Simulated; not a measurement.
# MgO (Fm-3m): Sn_Mg, q = +2

How does the lattice of MgO (Fm-3m) respond to Sn_Mg at charge +2, and which states lie at the filling edge? The model is a cell of 54 host atoms with 1 Mg taken out and 1 Sn put in.

Main program and level: unnamed code; plane-wave PAW DFT, r2SCAN; relaxation and single points of a defect supercell at fixed charge in a uniform background.

## Step 1: The starting structure

The cell holds 54 atoms: 26 Mg, 27 O and 1 Sn. Cell: a = 8.925 Å, b = 8.925 Å, c = 8.925 Å, α = 60.0°, β = 60.0°, γ = 60.0°. It derives from MgO (space group Fm-3m). Nearest the centre at fractional (0.667, 0.667, 0.333): Sn51 at 0.00 Å, O28 at 2.10 Å, O44 at 2.10 Å, O32 at 2.10 Å, O34 at 2.10 Å, O46 at 2.10 Å, O50 at 2.10 Å, Mg9 at 2.98 Å. The cell carries charge +2.

Known beforehand: the electronic dielectric constant, 3.24, and the static one, 10.37, from a response run on this crystal (DFPT, PBEsol) at that run's own cell.

The cell's shortest repeat is 8.9 Å.

## Step 2: Relaxing the atoms, r2SCAN

Random displacements of about 0.05 Å break the site symmetry at the start, so that the relaxation can reach a distorted minimum if there is one. Forces are taken at one point at (¼, ¼, ¼). The cell holds 2 electrons fewer than the neutral one, with a uniform background that keeps it neutral on the whole.

qp2.relax/input.yaml reads:

```yaml
crystal:
  lattice:
    - [0.0, 6.31124291, 6.31124291]
    - [6.31124291, 0.0, 6.31124291]
    - [6.31124291, 6.31124291, 0.0]
  atoms:
    - { symbol: Mg, position: [0.0, 0.0, 0.0] }
    - { symbol: O, position: [0.16666667, 0.16666667, 0.16666667] }
    - { symbol: Mg, position: [0.0, 0.0, 0.33333333] }
    - { symbol: O, position: [0.16666667, 0.16666667, 0.5] }
    - { symbol: Mg, position: [0.0, 0.0, 0.66666667] }
    - { symbol: O, position: [0.16666667, 0.16666667, 0.83333333] }
    - { symbol: Mg, position: [0.0, 0.33333333, 0.0] }
    - { symbol: O, position: [0.16666667, 0.5, 0.16666667] }
    - { symbol: Mg, position: [0.0, 0.33333333, 0.33333333] }
    - { symbol: O, position: [0.16666667, 0.5, 0.5] }
    - { symbol: Mg, position: [0.0, 0.33333333, 0.66666667] }
    - { symbol: O, position: [0.16666667, 0.5, 0.83333333] }
    - { symbol: Mg, position: [0.0, 0.66666667, 0.0] }
    - { symbol: O, position: [0.16666667, 0.83333333, 0.16666667] }
    - { symbol: Mg, position: [0.0, 0.66666667, 0.33333333] }
    - { symbol: O, position: [0.16666667, 0.83333333, 0.5] }
    - { symbol: Mg, position: [0.0, 0.66666667, 0.66666667] }
    - { symbol: O, position: [0.16666667, 0.83333333, 0.83333333] }
    - { symbol: Mg, position: [0.33333333, 0.0, 0.0] }
    - { symbol: O, position: [0.5, 0.16666667, 0.16666667] }
    - { symbol: Mg, position: [0.33333333, 0.0, 0.33333333] }
    - { symbol: O, position: [0.5, 0.16666667, 0.5] }
    - { symbol: Mg, position: [0.33333333, 0.0, 0.66666667] }
    - { symbol: O, position: [0.5, 0.16666667, 0.83333333] }
    - { symbol: Mg, position: [0.33333333, 0.33333333, 0.0] }
    - { symbol: O, position: [0.5, 0.5, 0.16666667] }
    - { symbol: Mg, position: [0.33333333, 0.33333333, 0.33333333] }
    - { symbol: O, position: [0.5, 0.5, 0.5] }
    - { symbol: Mg, position: [0.33333333, 0.33333333, 0.66666667] }
    - { symbol: O, position: [0.5, 0.5, 0.83333333] }
    - { symbol: Mg, position: [0.33333333, 0.66666667, 0.0] }
    - { symbol: O, position: [0.5, 0.83333333, 0.16666667] }
    - { symbol: Mg, position: [0.33333333, 0.66666667, 0.33333333] }
    - { symbol: O, position: [0.5, 0.83333333, 0.5] }
    - { symbol: Mg, position: [0.33333333, 0.66666667, 0.66666667] }
    - { symbol: O, position: [0.5, 0.83333333, 0.83333333] }
    - { symbol: Mg, position: [0.66666667, 0.0, 0.0] }
    - { symbol: O, position: [0.83333333, 0.16666667, 0.16666667] }
    - { symbol: Mg, position: [0.66666667, 0.0, 0.33333333] }
    - { symbol: O, position: [0.83333333, 0.16666667, 0.5] }
    - { symbol: Mg, position: [0.66666667, 0.0, 0.66666667] }
    - { symbol: O, position: [0.83333333, 0.16666667, 0.83333333] }
    - { symbol: Mg, position: [0.66666667, 0.33333333, 0.0] }
    - { symbol: O, position: [0.83333333, 0.5, 0.16666667] }
    - { symbol: Mg, position: [0.66666667, 0.33333333, 0.33333333] }
    - { symbol: O, position: [0.83333333, 0.5, 0.5] }
    - { symbol: Mg, position: [0.66666667, 0.33333333, 0.66666667] }
    - { symbol: O, position: [0.83333333, 0.5, 0.83333333] }
    - { symbol: Mg, position: [0.66666667, 0.66666667, 0.0] }
    - { symbol: O, position: [0.83333333, 0.83333333, 0.16666667] }
    - { symbol: Sn, position: [0.66666667, 0.66666667, 0.33333333] }
    - { symbol: O, position: [0.83333333, 0.83333333, 0.5] }
    - { symbol: Mg, position: [0.66666667, 0.66666667, 0.66666667] }
    - { symbol: O, position: [0.83333333, 0.83333333, 0.83333333] }
  host:
    repeats: [3, 3, 3]
    atoms:
      - { symbol: Mg, position: [0.0, 0.0, 0.0] }
      - { symbol: O, position: [0.5, 0.5, 0.5] }
total_charge: 2
basis:
  ecutwfc: 500
  xc_grid: 2
hamiltonian:
  xc: r2scan
  pseudopotentials: { kind: paw, paw: { folder: soft_1 } }
kpoints:
  mp_grid: { grid: [1, 1, 1], shift: [0.25, 0.25, 0.25] }
scf:
  occupations: { method: fixed }
  max_iter: 100
output:
  forces: true
  charged_corrections:
    epsilon: 3.24
    static_epsilon: 10.37
    defect_position: [0.666667, 0.666667, 0.333333]
relax:
  f_tol: 0.02
  max_steps: 80
  random_displacement: { amplitude: 0.05, seed: 3790 }
checkpoint:
  write: "../qp2.relax.run"
  compress: false
  write_wavefunctions: true
  write_every: 100000
```

Started as:

```
> dft run input.yaml --threads 4 --pin off --max-ram 7536MiB --backend cpu --events-out ev --progress --plain --runs-dir out
```

Numbers of over 12 decimals in the logs are rounded to 6 here.

The log of the run:

```text
[... repeated set-up lines and file paths are left out, and long positions are rounded to six places ...]
Engine: dft, aarch64-unknown-linux-gnu
Pseudopotentials: kind: paw
Pseudopotential: Mg, paw, valence charge 10, recommended cutoff 500 eV (meta_gga), soft_1/Mg.paw
Pseudopotential: O, paw, valence charge 6, recommended cutoff 500 eV (meta_gga), soft_1/O.paw
Pseudopotential: Sn, paw, valence charge 14, recommended cutoff 500 eV (meta_gga), soft_1/Sn.paw
Functional definition: r2SCAN
  parameter k0 = 0.174
  parameter k1 = 0.065
  parameter a1 = 4.9479
  exchange = r2scan_x(k0 = k0, k1 = k1, a1 = a1)
  correlation = r2scan_c
Crystal: 54 atoms, lattice volume = 502.776 Å³
Basis set: ecut = 500 eV, 12675 PW (Γ), exchange–correlation on 144×144×144 points (8 copies of the dense FFT grid, shifted against one another)
Bands: 271, of which v1, the nominal top of the filled ones, is band 217 counted from 1 (216 counted from 0)
Symmetry: 1 space group operations
k-points: 1
Non-local potential: Mg, projectors of the file, l = 0: 3, l = 1: 2, l = 2: 1
Non-local potential: O, projectors of the file, l = 0: 2, l = 1: 2, l = 2: 1
Non-local potential: Sn, projectors of the file, l = 0: 2, l = 1: 2, l = 2: 2, l = 3: 1
PAW form: soft (Blöchl's): semilocal exchange-correlation on the pseudo side does not see the compensation charge
PAW frozen core: Mg, regenerated for the run's functional (the file was generated under x = pbe(κ = 0.804, μ = 0.219515), c = pbe(β = 0.066725))
PAW frozen core: O, regenerated for the run's functional (the file was generated under x = pbe(κ = 0.804, μ = 0.219515), c = pbe(β = 0.066725))
PAW frozen core: Sn, regenerated for the run's functional (the file was generated under x = pbe(κ = 0.804, μ = 0.219515), c = pbe(β = 0.066725))
PAW one-centre angular grid: Mg, 302 points (default); XC on 224 Gauss nodes
PAW one-centre angular grid: O, 302 points (default); XC on 160 Gauss nodes
PAW one-centre angular grid: Sn, 590 points (default); XC on 160 Gauss nodes
Initial density: superposition of atomic densities (chi_scale 0.1, normalization cell, long waves kept (reshape's long-wave potential 0.07 eV rms))
Initial wavefunctions: pseudopotential atomic-orbital guess
Functional: x = r2scan, c = r2scan; τ floored in thin density (d = 2e-4 eV/Å³)
SCF iter   1: F=—  HF=-71573.375668 eV  |F-HF|=—  |Δ(HF+E_count)|=         —  Δρ=9.11e-2  dr2=2.75e1  dr2_τ=2.02e0  ethr=3.10e-3  ⟨swp⟩=5.0  Hψ=779  notcnv=0  defer=52
preconditioner: auto → Resta (q_TF=auto, 2.662 Å⁻¹)  ε∞=3.0  [insulator: Δε(μ)=4.884 eV  Ē_g=17.654 eV  n_scr=168 (ndim 8)  ℏωp=24.9 eV  f_vac=0.000  ε∞_Penn≈3.0]
SCF iter   2: F=—  HF=-71577.380702 eV  |F-HF|=—  |Δ(HF+E_count)|=    4.01e0  Δρ=4.57e-2  dr2=7.46e0  dr2_τ=3.04e-1  ethr=3.10e-3  ⟨swp⟩=2.0  Hψ=486  notcnv=0  defer=49
SCF iter   3: F=—  HF=-71580.906635 eV  |F-HF|=—  |Δ(HF+E_count)|=    3.53e0  Δρ=9.63e-3  dr2=3.90e-1  dr2_τ=2.78e-2  ethr=1.72e-3  ⟨swp⟩=2.0  Hψ=471  notcnv=0  defer=52
SCF iter   4: F=—  HF=-71581.115890 eV  |F-HF|=—  |Δ(HF+E_count)|=   2.09e-1  Δρ=4.44e-3  dr2=6.41e-2  dr2_τ=9.80e-3  ethr=8.99e-5  ⟨swp⟩=3.0  Hψ=401  notcnv=0  defer=52
SCF iter   5: F=—  HF=-71581.108272 eV  |F-HF|=—  |Δ(HF+E_count)|=   7.62e-3  Δρ=1.00e-3  dr2=3.05e-3  dr2_τ=2.25e-4  ethr=1.48e-5  ⟨swp⟩=3.0  Hψ=339  notcnv=0  defer=52
SCF iter   6: F=—  HF=-71581.111877 eV  |F-HF|=—  |Δ(HF+E_count)|=   3.60e-3  Δρ=2.50e-4  dr2=2.21e-4  dr2_τ=2.76e-5  ethr=7.03e-7  ⟨swp⟩=2.0  Hψ=332  notcnv=0  defer=52
SCF iter   7: F=—  HF=-71581.111875 eV  |F-HF|=—  |Δ(HF+E_count)|=   1.59e-6  Δρ=7.91e-5  dr2=1.96e-5  dr2_τ=3.09e-6  ethr=5.08e-8  ⟨swp⟩=2.0  Hψ=335  notcnv=0  defer=52
SCF iter   8: F=-71581.111880 eV  HF=-71581.111880 eV  |F-HF|=7.08e-7  |Δ(HF+E_count)|=   4.51e-6  Δρ=1.79e-5  dr2=7.32e-7  dr2_τ=1.26e-7  ethr=2.30e-9  ⟨swp⟩=4.0  Hψ=785  notcnv=0
SCF 1 converged in 8 iterations: F = -71581.111880 eV  dr2 = 7.32e-7
  greatest PAW one-centre occupation: 1.000 electrons in one spin orbital (limit 2), on the Mg atom at site 12 (counted from 0), in its partial waves of l = 0
relax step   1: F+E_penalty+E_count = -71581.11188032 eV  Δ(F+E_penalty+E_count) = +0.000e0 eV  max|allowed force component| = 2.256e0 eV/Å  Δτ_max = 0.0000 Å  (8 SCF iters, dr2 threshold 1.00e-5 eV, accepted)
[... the SCF cycles and remarks between the steps are left out from here to the last step ...]
relax step   2: F+E_penalty+E_count = -71582.75458810 eV  Δ(F+E_penalty+E_count) = -1.643e0 eV  max|allowed force component| = 8.927e-1 eV/Å  Δτ_max = 0.0889 Å  (6 SCF iters, dr2 threshold 1.00e-4 eV, accepted)
relax step   3: F+E_penalty+E_count = -71583.17479289 eV  Δ(F+E_penalty+E_count) = -4.202e-1 eV  max|allowed force component| = 4.020e-2 eV/Å  Δτ_max = 0.0576 Å  (6 SCF iters, dr2 threshold 4.98e-5 eV, accepted)
relax step   4: F+E_penalty+E_count = -71583.17479904 eV  Δ(F+E_penalty+E_count) = -6.151e-6 eV  max|allowed force component| = 3.973e-2 eV/Å  Δτ_max = 0.0000 Å  (4 SCF iters, accepted)
relax step   5: F+E_penalty+E_count = -71583.17227252 eV  Δ(F+E_penalty+E_count) = +2.527e-3 eV  max|allowed force component| = 9.655e-2 eV/Å  Δτ_max = 0.0128 Å  (6 SCF iters, rejected (line search))
SCF iter   1: F=—  HF=-71583.175564 eV  |F-HF|=—  |Δ(HF+E_count)|=         —  Δρ=4.73e-4  dr2=9.15e-4  dr2_τ=1.78e-2  ethr=2.48e-6  ⟨swp⟩=5.0  Hψ=489  notcnv=0  defer=52
SCF iter   2: F=—  HF=-71583.175174 eV  |F-HF|=—  |Δ(HF+E_count)|=   3.90e-4  Δρ=2.61e-4  dr2=3.01e-4  dr2_τ=1.78e-5  ethr=2.11e-7  ⟨swp⟩=2.0  Hψ=405  notcnv=0  defer=52
SCF iter   3: F=—  HF=-71583.175170 eV  |F-HF|=—  |Δ(HF+E_count)|=   4.03e-6  Δρ=1.00e-4  dr2=3.12e-5  dr2_τ=6.90e-6  ethr=6.93e-8  ⟨swp⟩=2.0  Hψ=414  notcnv=0  defer=50
SCF iter   4: F=—  HF=-71583.175736 eV  |F-HF|=—  |Δ(HF+E_count)|=   5.65e-4  Δρ=3.24e-5  dr2=2.65e-6  dr2_τ=3.34e-7  ethr=7.19e-9  ⟨swp⟩=2.0  Hψ=326  notcnv=0  defer=48
SCF iter   5: F=—  HF=-71583.175737 eV  |F-HF|=—  |Δ(HF+E_count)|=   1.18e-6  Δρ=1.28e-5  dr2=4.74e-7  dr2_τ=4.78e-8  ethr=6.10e-10  ⟨swp⟩=2.0  Hψ=327  notcnv=0  defer=48
SCF iter   6: F=-71583.175737 eV  HF=-71583.175737 eV  |F-HF|=6.87e-9  |Δ(HF+E_count)|=   2.24e-7  Δρ=2.37e-6  dr2=1.79e-8  dr2_τ=2.29e-9  ethr=2.30e-11  ⟨swp⟩=4.0  Hψ=822  notcnv=0
SCF 6 converged in 6 iterations: F = -71583.175737 eV  dr2 = 1.79e-8
relax step   6: F+E_penalty+E_count = -71583.17573697 eV  Δ(F+E_penalty+E_count) = -9.379e-4 eV  max|allowed force component| = 7.673e-3 eV/Å  Δτ_max = 0.0038 Å  (6 SCF iters, accepted)
NSCF: frozen V_eff on 1 k-points
the band table was solved once a step of the walk had ended and its energy, with any forces and stress, was formed, with the checks that follow a solve (1143 applications of the Hamiltonian). They found nothing against the state; [...]
iter 1 solved again at ethr=4.11e-12 eV; its pass at ethr=3.10e-3 eV (dr2=1.78e-8 eV) is discarded
SCF iter   1: F=—  HF=-71583.175737 eV  |F-HF|=—  |Δ(HF+E_count)|=         —  Δρ=2.37e-6  dr2=1.79e-8  dr2_τ=2.29e-9  ethr=4.11e-12  ⟨swp⟩=1.0  Hψ=753  notcnv=0
SCF iter   2: F=-71583.175737 eV  HF=-71583.175737 eV  |F-HF|=1.46e-9  |Δ(HF+E_count)|=  4.22e-10  Δρ=7.85e-7  dr2=1.66e-9  dr2_τ=5.19e-10  ethr=4.11e-12  ⟨swp⟩=3.0  Hψ=594  notcnv=0
SCF 7 converged in 2 iterations: F = -71583.175737 eV  dr2 = 1.66e-9
NSCF: frozen V_eff on 1 k-points
the band table was solved once a step of the walk had ended and its energy, with any forces and stress, was formed, with the checks that follow a solve (789 applications of the Hamiltonian). They found nothing against the state; [...]
SCF converged after 2 iterations
Free energy (F): -71583.175737 eV
Harris-Foulkes:  -71583.175737 eV  (|F-HF|=1.46e-9)
Internal energy: -71583.175737 eV  (E = F + TS)
E sigma→0 (E₀):  -71583.175737 eV
Fermi energy:    8.042561 eV
--- Per-component energies (eV) ---
  E_band       = -8070.264212
  E_kinetic    = 6682.295236
  E_local      = -44850.335591  (includes V_loc(G=0)·N_el)
  E_nonlocal   = 6607.724527
  E_hartree    = 15087.156077
  E_xc         = -2736.410341
  E_vxc        = -3860.216862  (∫ρ·V_xc dr)
  E_paw        = -16765.515557  (= ΣΔE_a)
  E_vpaw       = -3070.155744  (= ΣTr[D̂ρ^β])
  E_aug_tail   = 0.007949  (compensation charges beyond the density's cutoff)
  E_vtau       = 246.104244  (kinetic-family band-sum trace: ∫τ·v_τ [+ j·A + Jᵃ·Aᵃ] dr)
  E_ewald      = -35607.289538
  E_core_change = -0.808499  (= ΣΔE_core)
  E_smearing   = -0.000000  (= −TS)
  E_closure    = -0.000000  (closes the sum)
  E_deformation_potential = 37.469954  (in the stress; not in F)
  Σ components = -71583.175737   (vs F -71583.175737, Δ=0.00e0)
--- Forces (eV/Å), atoms counted from 1 ---
  atom   1  Mg     0.00025221     0.00055437    -0.00457931
  atom   2  O     -0.00043808     0.00123760    -0.00251186
  [... 25 atoms left out ...]
  atom  28  O     -0.00003560     0.00193691     0.00400475
  [... 3 atoms left out ...]
  atom  32  O     -0.00028308     0.00373245    -0.00057221
  [... 1 atom left out ...]
  atom  34  O     -0.00062795     0.00188895     0.00113557
  atom  35  Mg    -0.00377951    -0.00109969     0.00104429
  [... 8 atoms left out ...]
  atom  44  O      0.00123396     0.00073503     0.00112198
  [... 1 atom left out ...]
  atom  46  O     -0.00091716     0.00074860     0.00085858
  atom  47  Mg     0.00114344    -0.00132235     0.00271900
  [... 2 atoms left out ...]
  atom  50  O     -0.00038753     0.00002432    -0.00084146
  atom  51  Sn     0.00128136    -0.00260573    -0.00073306
  [... 1 atom left out ...]
  atom  53  Mg     0.00075395    -0.00160331    -0.00225363
  [... 1 atom left out ...]
  max |Σ_I F_I| component: 1.57e-2 eV/Å
--- Charged-cell corrections in eV (Makov–Payne, q = +2.000 e, ε = 10.370) ---
  F (periodic)     = -71583.175737  (uncorrected; the corrections below are reported, never added to it)
  E_corr1          = +1.008752  (monopole, q²α_M/2εL)
  F Makov-Payne    = -71582.166985  (F + E_corr1; no measured alignment; for a localised charge, not one spread in a band: unchecked)
  no potential alignment in this run, which stands beside a crystal: run the host's input off dft write-host-input, and read the two finished runs by dft place-levels (neither reads a slab, a wire or a sheet, whose cell leaves a vacuum)
--- Band table (eV) ---
  k-point 0: bands = ["-66.7775", "-66.7759", "-66.7758", "-66.7745", [... 263 left out ...] "21.5284", "21.5286", "21.7252", "21.7635"]
--- Relaxed structure (6 steps of the walk, 5 accepted, 0 SCFs on fresh bases) ---
  F+E_penalty+E_count = -71583.17573697 eV   max|allowed force component| = 7.673e-3 eV/Å
  atoms:
    - { symbol: Mg, position: [0.003399, 0.002250, -0.002448] }
    - { symbol: O, position: [0.167527, 0.166409, 0.165905] }
    [... 25 atoms left out ...]
    - { symbol: O, position: [0.504013, 0.502932, 0.496543] }
    [... 3 atoms left out ...]
    - { symbol: O, position: [0.504039, 0.829511, 0.169961] }
    [... 1 atom left out ...]
    - { symbol: O, position: [0.504369, 0.829846, 0.496890] }
    - { symbol: Mg, position: [0.326757, 0.666383, 0.674269] }
    [... 8 atoms left out ...]
    - { symbol: O, position: [0.830605, 0.502927, 0.169974] }
    [... 1 atom left out ...]
    - { symbol: O, position: [0.830929, 0.503302, 0.496894] }
    - { symbol: Mg, position: [0.667517, 0.325582, 0.674213] }
    [... 2 atoms left out ...]
    - { symbol: O, position: [0.830961, 0.829851, 0.170333] }
    - { symbol: Sn, position: [0.667505, 0.666388, 0.333425] }
    [... 1 atom left out ...]
    - { symbol: Mg, position: [0.667641, 0.666484, 0.674156] }
    [... 1 atom left out ...]
```

The job ended after 80 s (4 threads of Arm Neoverse V1, shared host; peak memory 1.5 GiB).

Step by step:

| step | energy less that of the first step (eV) | largest force component (eV/Å) |
| --- | --- | --- |
| 1 | 0.0000 | 2.2558 |
| 2 | -1.6427 | 0.8927 |
| 3 | -2.0629 | 0.0402 |
| 4 | -2.0629 | 0.0397 |
| 5 | -2.0604 | 0.0965 |
| 6 | -2.0639 | 0.0077 |

Relaxation step 5 was tried and not accepted.

The atoms that moved most (Å, from the sites as typed, ahead of the random displacement, the mean shift of all atoms taken out):

| atom | dx | dy | dz | length |
| --- | --- | --- | --- | --- |
| Mg49 | -0.048 | -0.047 | -0.001 | 0.067 |
| Mg53 | 0.047 | 0.047 | 0.001 | 0.067 |
| Mg13 | -0.047 | 0.000 | 0.047 | 0.067 |
| Mg33 | -0.001 | -0.047 | -0.047 | 0.067 |
| Mg45 | -0.047 | -0.001 | -0.047 | 0.067 |
| Mg39 | 0.047 | 0.001 | 0.047 | 0.067 |
| Mg15 | 0.001 | 0.047 | 0.047 | 0.067 |
| Mg35 | 0.047 | 0.000 | -0.047 | 0.067 |

The largest force component ends at 0.0077 eV/Å, within the tolerance of 0.02 eV/Å. The energy fell by 2.06 eV, counted from the randomly displaced start.

Neighbours of Sn51 at the end:

| atom | distance (Å) |
| --- | --- |
| O46 | 2.063 |
| O44 | 2.063 |
| O50 | 2.063 |
| O34 | 2.063 |
| O32 | 2.063 |
| O28 | 2.063 |
| Mg21 | 3.042 |
| Mg37 | 3.042 |
| Mg35 | 3.042 |
| Mg47 | 3.042 |
| Mg33 | 3.042 |
| Mg9 | 3.042 |
| Mg45 | 3.042 |
| Mg49 | 3.042 |
| Mg15 | 3.042 |
| Mg13 | 3.042 |

(Part 1 of 2 ends here.)

[Logs are printed without paths, hosts, clocks, repeated set-up lines and the standing remarks that a program may print on its own settings, such as how far it seeks lower states.]

[Hosts, paths, dates, database ids (printed as entryN), source tags and the programs' standing remarks are cut or masked in the printed files.]

[A defect's name tells the site on which it was built; relaxed atoms can leave that site.]

[For some hosts the program warned that the k-mesh of the response run may be too coarse for force constants and the static dielectric constant; such warnings are not shown here.]
